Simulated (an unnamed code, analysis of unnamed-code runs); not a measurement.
# As_P in monolayer ZnPS3: energy, spin and levels

Question: what does As_P cost in monolayer ZnPS3, which spin state does it take, and where do its states lie against the vacuum level? Model: a cell of 40 host atoms with 1 P taken out and 1 As put in, with vacuum above and below.

Program: the unnamed code. Level of theory: plane-wave PAW DFT, PBE, LDA and PBEsol; supercells relaxed in a periodic cell with vacuum, the primitive cell and the final single points with the Coulomb interaction cut along the normal. Results are calculated unless marked as measured.

## Step 1: The structure

The cell holds 40 atoms: 8 Zn, 7 P, 24 S and 1 As. Cell: a = 12.024 Å, b = 12.024 Å, c = 33.000 Å, α = 90.0°, β = 90.0°, γ = 120.0°. It derives from ZnPS3 (ZnPS3 monolayer (from C2/m)), repeated 2×2×1. Vacuum lies along c. Nearest the centre at fractional (0.667, 0.333, 0.533): As24 at 0.00 Å, S29 at 2.05 Å, S30 at 2.05 Å, S28 at 2.05 Å, P23 at 2.21 Å, S27 at 3.37 Å, S25 at 3.37 Å, S26 at 3.37 Å.

As a file:

```xyz
40
Lattice="12.0240 0.0004 0.0000 -6.0110 10.4136 0.0000 0.0000 0.0000 33.0000" Properties=species:S:1:pos:R:3
Zn   -0.0018    0.0011   16.5000
Zn    3.0027    1.7377   16.5000
P    -0.0022    3.4730   15.3946
P    -0.0024    3.4726   17.6054
S    -1.9847    3.4730   14.8841
S     0.9891    5.1899   14.8843
S     0.9890    1.7560   14.8841
S    -0.9936    5.1896   18.1159
S    -0.9937    1.7557   18.1157
S     1.9801    3.4726   18.1159
Zn   -3.0073    5.2079   16.5000
Zn   -0.0028    6.9445   16.5000
P    -3.0077    8.6798   15.3946
P    -3.0079    8.6794   17.6054
S    -4.9902    8.6798   14.8841
S    -2.0164   10.3967   14.8843
S    -2.0165    6.9628   14.8841
S    -3.9991   10.3964   18.1159
S    -3.9992    6.9626   18.1157
S    -1.0254    8.6794   18.1159
Zn    6.0102    0.0013   16.5000
Zn    9.0147    1.7379   16.5000
P     6.0098    3.4732   15.3946
As    6.0096    3.4728   17.6054
S     4.0273    3.4732   14.8841
S     7.0011    5.1901   14.8843
S     7.0010    1.7562   14.8841
S     5.0184    5.1898   18.1159
S     5.0183    1.7559   18.1157
S     7.9921    3.4728   18.1159
Zn    3.0046    5.2081   16.5000
Zn    6.0092    6.9447   16.5000
P     3.0043    8.6800   15.3946
P     3.0041    8.6796   17.6054
S     1.0217    8.6800   14.8841
S     3.9956   10.3969   14.8843
S     3.9955    6.9630   14.8841
S     2.0129   10.3966   18.1159
S     2.0128    6.9627   18.1157
S     4.9866    8.6796   18.1159
```

The cell's shortest repeat is 12.0 Å.

## Step 2: The perfect sheet

One layer is cut from the bulk crystal and relaxed, atoms and in-plane cell, with the Coulomb interaction cut along the normal so that the layer doesn't feel its images.

cell/input.yaml

```yaml
crystal:
  lattice:
    - [6.01046, 0.0, 0.0]
    - [-3.004907, 5.205398, 0.0]
    - [0.0, 0.0, 27.233791]
  atoms:
    - { symbol: Zn, position: [0.0, 0.0, 0.5] }
    - { symbol: Zn, position: [0.666082, 0.333918, 0.5] }
    - { symbol: P, position: [0.3328634, 0.6667814, 0.459407] }
    - { symbol: P, position: [0.3332186, 0.6671366, 0.540593] }
    - { symbol: S, position: [0.00408, 0.666914, 0.4406291] }
    - { symbol: S, position: [0.6618726, 0.9957906, 0.4406832] }
    - { symbol: S, position: [0.332996, 0.337998, 0.4406291] }
    - { symbol: S, position: [0.333086, 0.99592, 0.5593709] }
    - { symbol: S, position: [0.0042094, 0.3381274, 0.5593168] }
    - { symbol: S, position: [0.662002, 0.667004, 0.5593709] }
  periodic: [true, true, false]
basis:
  ecutwfc: 420
  xc_grid: 2
hamiltonian:
  xc: pbe
kpoints:
  mp_grid: { grid: [7, 7, 1] }
scf:
  occupations: { method: fermi_dirac, width: 0.02 }
  max_iter: 80
relax:
  f_tol: 0.005
  max_steps: 60
  cell: {}
output:
  forces: true
checkpoint:
  write: "../cell.run"
  compress: false
  write_wavefunctions: false
  write_every: 100000
```

Run with:

```console
$ dft run input.yaml --threads 4 --pin off --max-ram 10362MiB --backend cpu --events-out ev --progress --plain --runs-dir out
```

Numbers of over 12 decimals in the logs are rounded to 6 here.

The log of the run:

```text
[... repeated set-up lines and file paths are left out, and long positions are rounded to six places ...]
Warning: crystal.periodic: the lattice vector that does not repeat stood 0.000° off the slab's normal, 27.234 Å along it as the deck builds it. [...]
crystal.periodic: the lattice vector that does not repeat stood 0.000° off the slab's normal, 27.234 Å along it as the deck builds it. [...]
Engine: dft, aarch64-unknown-linux-gnu
Pseudopotentials: kind: paw
Pseudopotential: Zn, paw, valence charge 12, recommended cutoff 420 eV (normal), Zn.paw
Pseudopotential: P, paw, valence charge 5, recommended cutoff 420 eV (normal), P.paw
Pseudopotential: S, paw, valence charge 6, recommended cutoff 420 eV (normal), S.paw
Functional definition: PBE
  parameter kappa = 0.804
  parameter beta = 0.066725
  exchange = pbe_x(kappa = kappa, mu = beta*pi^2/3)
  correlation = pbe_c(beta = beta)
Crystal: 10 atoms, lattice volume = 946.977 Å³
Basis set: ecut = 420 eV, 18479 PW (Γ), exchange–correlation on 90×90×432 points (8 copies of the dense FFT grid, shifted against one another)
Bands: 45, of which v1, the nominal top of the filled ones, is band 35 counted from 1 (34 counted from 0)
Symmetry: 4 space group operations
Space group: C2/m (ITA 12), of the structure as read, at distance tolerance 9.8e-5 Å
k-points: 16 of 49
Non-local potential: Zn, projectors of the file, l = 0: 2, l = 1: 2, l = 2: 3, l = 3: 1
Non-local potential: P, projectors of the file, l = 0: 2, l = 1: 2, l = 2: 2
Non-local potential: S, projectors of the file, l = 0: 2, l = 1: 2, l = 2: 2
PAW form: soft (Blöchl's): semilocal exchange-correlation on the pseudo side does not see the compensation charge
PAW one-centre angular grid: Zn, 590 points (default); XC on 64 Gauss nodes
PAW one-centre angular grid: P, 110 points (default); XC on 64 Gauss nodes
PAW one-centre angular grid: S, 110 points (default); XC on 64 Gauss nodes
Initial density: superposition of atomic densities (neutral atoms: chi_scale 0, normalization atom), corrected by the library's trained network
Initial wavefunctions: pseudopotential atomic-orbital guess
Functional: x = pbe(κ = 0.804, μ = 0.219515), c = pbe(β = 0.066725)
SCF iter   1: F=—  HF=-13565.896837 eV  |F-HF|=—  |Δ(HF+E_count)|=         —  Δρ=6.49e-4  dr2=7.33e-3  ethr=1.77e-3  ⟨swp⟩=16.4  Hψ=5392  notcnv=0
preconditioner: auto → Resta (q_TF=auto, 1.767 Å⁻¹)  ε∞=2.0  [insulator: Δε(μ)=2.189 eV  Ē_g=9.980 eV  σ=0.020 eV  W_gap=1.00  n_scr=94 (ndim 8)  ℏωp=10.1 eV  f_vac=0.762  D(μ)=0.00/eV (n_scr^D=0)  ε∞_Penn≈2.0  vacuum switching on, ρ_ref=7.2e-3 e/Å³]
SCF iter   2: F=—  HF=-13565.895698 eV  |F-HF|=—  |Δ(HF+E_count)|=   1.14e-3  Δρ=3.95e-4  dr2=1.86e-3  ethr=1.05e-5  ⟨swp⟩=4.2  Hψ=2298  notcnv=0  defer=54
[...]
basis re-selected at this cell: Δ(F+E_penalty+E_count) = -1.931e-5 eV, ΔP = +0.000 N/m vs the last step (what re-selecting the basis moved, of the pressure what is left beyond the Pulay correction that the steps carried, after the strain that the cell walked [...]
SCF converged after 6 iterations
Free energy (F): -13565.899082 eV
Harris-Foulkes:  -13565.899082 eV  (|F-HF|=2.55e-9)
Internal energy: -13565.899082 eV  (E = F + TS)
E sigma→0 (E₀):  -13565.899082 eV
Fermi energy:    -5.078889 eV
--- Per-component energies (eV) ---
  E_band       = -839.128126
  E_kinetic    = 1045.387721
  E_local      = -90022.257973  (includes V_loc(G=0)·N_el)
  E_nonlocal   = 1471.974221
  E_hartree    = 44131.581124
  E_xc         = -978.192796
  E_vxc        = -747.620052  (∫ρ·V_xc dr)
  E_paw        = -8402.481382  (= ΣΔE_a)
  E_vpaw       = -849.773812  (= ΣTr[D̂ρ^β])
  E_aug_tail   = -0.000733  (compensation charges beyond the density's cutoff)
  E_ewald      = 39188.090735
  E_smearing   = -0.000000  (= −TS)
  E_closure    = -0.000000  (closes the sum)
  Σ components = -13565.899082   (vs F -13565.899082, Δ=0.00e0)
--- Forces (eV/Å), atoms counted from 1 ---
  atom   1  Zn    -0.00179601     0.00103700     0.00000000
  atom   2  Zn     0.00179601    -0.00103700    -0.00000000
  atom   3  P     -0.00025929    -0.00044907     0.00217746
  atom   4  P      0.00025929     0.00044907    -0.00217746
  atom   5  S      0.00042035    -0.00021946    -0.00049534
  atom   6  S      0.00028554     0.00049454     0.00030332
  atom   7  S     -0.00040021     0.00025433    -0.00049534
  atom   8  S      0.00040021    -0.00025433     0.00049534
  atom   9  S     -0.00028554    -0.00049454    -0.00030332
  atom  10  S     -0.00042035     0.00021946     0.00049534
  max |Σ_I F_I| component: 0.00e0 eV/Å
--- 2D stress c σ (N/m, compression-positive) ---
        0.000905      -0.000945      -0.000000
       -0.000945      -0.000186       0.000000
       -0.000000       0.000000       0.000000
  P = ½ c Tr σ = 0.0004 N/m
--- Relaxed structure (4 steps of the walk, 4 accepted, 1 SCFs on fresh bases) ---
  F+E_penalty+E_count = -13565.89908230 eV   max|allowed force component| = 2.177e-3 eV/Å   (the final SCF, on the basis selected at the relaxed cell)
  cell:  # Å, volume = 947.4955 Å³
    - [6.011995, 0.00019323, 0]
    - [-3.005507, 5.206823, 0]
    - [0, 0, 30.267579]
  atoms:
    - { symbol: Zn, position: [-0.000204, 0.000204, 0.449884] }
    - { symbol: Zn, position: [0.666286, 0.333714, 0.449884] }
    - { symbol: P, position: [0.333080, 0.666998, 0.413362] }
    - { symbol: P, position: [0.333002, 0.666920, 0.486406] }
    - { symbol: S, position: [0.003320, 0.667009, 0.396496] }
    - { symbol: S, position: [0.662803, 0.996721, 0.396504] }
    - { symbol: S, position: [0.333091, 0.337238, 0.396496] }
    - { symbol: S, position: [0.332991, 0.996680, 0.503272] }
    - { symbol: S, position: [0.003279, 0.337197, 0.503263] }
    - { symbol: S, position: [0.662762, 0.666909, 0.503272] }
```

Run time: 64 s. Hardware: 4 threads of Arm Neoverse V1, shared host; peak memory 1.8 GiB.

The in-plane vectors went from 6.010 and 6.010 Å, as in the bulk, to 6.012 and 6.012 Å; the layer is 3.23 Å thick between its outer atoms.

## Step 3: Does the sheet stay flat and symmetric?

The defect-free supercell is relaxed from atoms displaced by 0.08 Å at random. A buckling or a charge-density wave of the sheet itself would otherwise be counted to the defect.

pristine.relax/input.yaml

```yaml
crystal:
  lattice:
    - [12.02398906, 0.0003864593, 0.0]
    - [-6.0110136695, 10.4136462264, 0.0]
    - [0.0, 0.0, 15.0]
  atoms:
    - { symbol: Zn, position: [-0.0001021744, 0.0001021744, 0.5] }
    - { symbol: Zn, position: [0.3331431744, 0.1668568256, 0.5] }
    - { symbol: P, position: [0.1665401339, 0.3334991339, 0.426304198] }
    - { symbol: P, position: [0.1665008661, 0.3334598661, 0.573695802] }
[... 30 atom lines left out ...]
    - { symbol: S, position: [0.5016599612, 0.8335042883, 0.3922714022] }
    - { symbol: S, position: [0.831401313, 0.998360313, 0.3922885452] }
    - { symbol: S, position: [0.6665452883, 0.6686189612, 0.3922714022] }
    - { symbol: S, position: [0.6664957117, 0.9983400388, 0.6077285978] }
    - { symbol: S, position: [0.501639687, 0.668598687, 0.6077114548] }
    - { symbol: S, position: [0.8313810388, 0.8334547117, 0.6077285978] }
basis:
  ecutwfc: 420
  xc_grid: 2
hamiltonian:
  xc: pbe
kpoints:
  mp_grid: { grid: [2, 2, 1] }
scf:
  occupations: { method: fermi_dirac, width: 0.01 }
  max_iter: 80
output:
  forces: true
relax:
  f_tol: 0.015
  max_steps: 100
  random_displacement: { amplitude: 0.08, seed: 5628 }
```

The log of the run:

```text
[...]
Crystal: 40 atoms, lattice volume = 1878.238 Å³
Basis set: ecut = 420 eV, 36561 PW (Γ), exchange–correlation on 162×162×216 points (8 copies of the dense FFT grid, shifted against one another)
Bands: 180, of which v1, the nominal top of the filled ones, is band 140 counted from 1 (139 counted from 0)
Symmetry: 1 space group operations
k-points: 4
[...]
SCF iter   1: F=—  HF=-54262.127825 eV  |F-HF|=—  |Δ(HF+E_count)|=         —  Δρ=1.09e-3  dr2=3.66e-2  ethr=1.77e-3  ⟨swp⟩=9.2  Hψ=4055  notcnv=0  defer=41
[...]
SCF iter   6: F=-54262.146473 eV  HF=-54262.146470 eV  |F-HF|=2.61e-6  |Δ(HF+E_count)|=   4.85e-6  Δρ=1.52e-5  dr2=3.02e-6  ethr=2.01e-9  ⟨swp⟩=5.0  Hψ=2781  notcnv=0
SCF 1 converged in 6 iterations: F = -54262.146473 eV  dr2 = 3.02e-6
[...]
- { symbol: Zn, position: [-0.000298, 0.500967, 0.500561] }
    - { symbol: Zn, position: [0.332992, 0.667937, 0.500968] }
    - { symbol: P, position: [0.166489, 0.834235, 0.426917] }
    - { symbol: P, position: [0.166269, 0.834192, 0.574296] }
    - { symbol: S, position: [0.001892, 0.834517, 0.392646] }
    - { symbol: S, position: [0.331261, 0.998984, 0.392639] }
[...]
- { symbol: Zn, position: [0.499858, 0.000817, 0.499582] }
    - { symbol: Zn, position: [0.833024, 0.167503, 0.499537] }
    - { symbol: P, position: [0.666482, 0.334356, 0.425961] }
    - { symbol: P, position: [0.666352, 0.334235, 0.573333] }
[...]
- { symbol: Zn, position: [0.499531, 0.500538, 0.500231] }
    - { symbol: Zn, position: [0.833075, 0.667636, 0.499662] }
    - { symbol: P, position: [0.666568, 0.834370, 0.426465] }
    - { symbol: P, position: [0.666320, 0.834359, 0.573838] }
[...]
- { symbol: S, position: [0.666491, 0.669549, 0.392357] }
    - { symbol: S, position: [0.666304, 0.999300, 0.607639] }
    - { symbol: S, position: [0.501512, 0.669658, 0.608023] }
    - { symbol: S, position: [0.830899, 0.834049, 0.608156] }
[key lines of the parts left out:]
SCF converged after 7 iterations
Free energy (F): -54263.590097 eV
Fermi energy:    -0.183093 eV
```

Elapsed: 93 s, on 4 threads; peak memory 6.3 GiB; 5.8 min of CPU time.

At a 2×2×1 Γ-centred mesh the symmetric supercell lies within 1 meV an atom of the primitive cell's dense mesh.

It returns to the energy of the symmetric cell, so the symmetric sheet is kept as the host.

## Step 4: Band edges against the vacuum level

With the interaction cut along the normal, the potential far from the sheet is the zero of energy, so band edges and defect states of different cells share one scale, as long as a cell has no dipole along the normal.

host/input.yaml

```yaml
crystal:
  lattice:
    - [6.01199453, 0.0001932297, 0.0]
    - [-3.0055068347, 5.2068231132, 0.0]
    - [0.0, 0.0, 33.0]
  atoms:
    - { symbol: Zn, position: [-0.0002043488, 0.0002043488, 0.5] }
    - { symbol: Zn, position: [0.6662863488, 0.3337136512, 0.5] }
    - { symbol: P, position: [0.3330802678, 0.6669982678, 0.4665019082] }
    - { symbol: P, position: [0.3330017322, 0.6669197322, 0.5334980918] }
    - { symbol: S, position: [0.0033199224, 0.6670085765, 0.4510324555] }
    - { symbol: S, position: [0.662802626, 0.996720626, 0.4510402478] }
    - { symbol: S, position: [0.3330905765, 0.3372379224, 0.4510324555] }
    - { symbol: S, position: [0.3329914235, 0.9966800776, 0.5489675445] }
    - { symbol: S, position: [0.003279374, 0.337197374, 0.5489597522] }
    - { symbol: S, position: [0.6627620776, 0.6669094235, 0.5489675445] }
  periodic: [true, true, false]
basis:
  ecutwfc: 420
  xc_grid: 2
hamiltonian:
  xc: pbe
kpoints:
  mp_grid: { grid: [4, 4, 1] }
  band_path: { path: [VBM, CBM], npoints: 1 }
scf:
  occupations: { method: fixed }
  max_iter: 80
output:
  forces: true
  eigenvalues: true
  write_potential: true
  volumetric_format: npy
```

The log of the run:

```text
[...]
Crystal: 10 atoms, lattice volume = 1033.031 Å³
Basis set: ecut = 420 eV, 20073 PW (Γ), exchange–correlation on 90×90×450 points (8 copies of the dense FFT grid, shifted against one another)
Bands: 45, of which v1, the nominal top of the filled ones, is band 35 counted from 1 (34 counted from 0)
Symmetry: 4 space group operations
[...]
k-points: 7 of 16
[...]
SCF iter   1: F=—  HF=-13565.895633 eV  |F-HF|=—  |Δ(HF+E_count)|=         —  Δρ=6.47e-4  dr2=7.27e-3  ethr=1.77e-3  ⟨swp⟩=7.1  Hψ=1686  notcnv=0  defer=52
[...]
SCF iter   7: F=-13565.897664 eV  HF=-13565.897664 eV  |F-HF|=4.14e-8  |Δ(HF+E_count)|=   5.09e-8  Δρ=2.15e-6  dr2=3.94e-8  ethr=1.43e-10  ⟨swp⟩=36.6  Hψ=4700  notcnv=0
SCF 1 converged in 7 iterations: F = -13565.897664 eV  dr2 = 3.94e-8
[...]
NSCF: frozen V_eff on 13 k-points
[...]
SCF converged after 7 iterations
Free energy (F): -13565.897664 eV
[...]
Internal energy: -13565.897664 eV  (E = F + TS)
E sigma→0 (E₀):  -13565.897664 eV
Fermi energy:    -6.330899 eV
[...]
--- Forces (eV/Å), atoms counted from 1 ---
  atom   1  Zn    -0.00179640     0.00103723     0.00000000
  atom   2  Zn     0.00179640    -0.00103723     0.00000000
  atom   3  P     -0.00026129    -0.00045253     0.00148176
  atom   4  P      0.00026129     0.00045253    -0.00148176
  atom   5  S      0.00246966    -0.00022373     0.00018877
  atom   6  S     -0.00073515    -0.00127323     0.00098751
  atom   7  S     -0.00142846     0.00202701     0.00018877
  atom   8  S      0.00142846    -0.00202701    -0.00018877
  atom   9  S      0.00073515     0.00127323    -0.00098751
  atom  10  S     -0.00246966     0.00022373    -0.00018877
  max |Σ_I F_I| component: 3.47e-18 eV/Å
--- Band table (eV; the first three rows and the last of 7) ---
[...]
[... further k-points left out ...]
  ° read free of the cell's end (the report's vacuum.weakly_bound_levels)
```

Elapsed: 29 s, on 4 threads; peak memory 1.8 GiB; 1.9 min of CPU time.

In the SCF lines HF is the Harris–Foulkes energy and dr2 the Hartree energy of the density residual, in eV; the loop may stop once dr2 is under the threshold and the program's other checks hold. Hψ counts applications of the Hamiltonian.

The band edges were searched for over the zone, on the density of this mesh. The valence top lies 6.11 eV and the conduction bottom 4.01 eV below the vacuum level: a gap of 2.10 eV.

[end of part 1 of 3]

[Logs are printed without paths, hosts, clocks, repeated set-up lines and the standing remarks that a program may print on its own settings, such as how far it seeks lower states.]

[Hosts, paths, dates, database ids (printed as entryN), source tags and the programs' standing remarks are cut or masked in the printed files.]

[Maps of the electrostatic potential energy from the unnamed code leave out the sawtooth potential of an applied field or a dipole correction, so their vacuum need not be flat.]
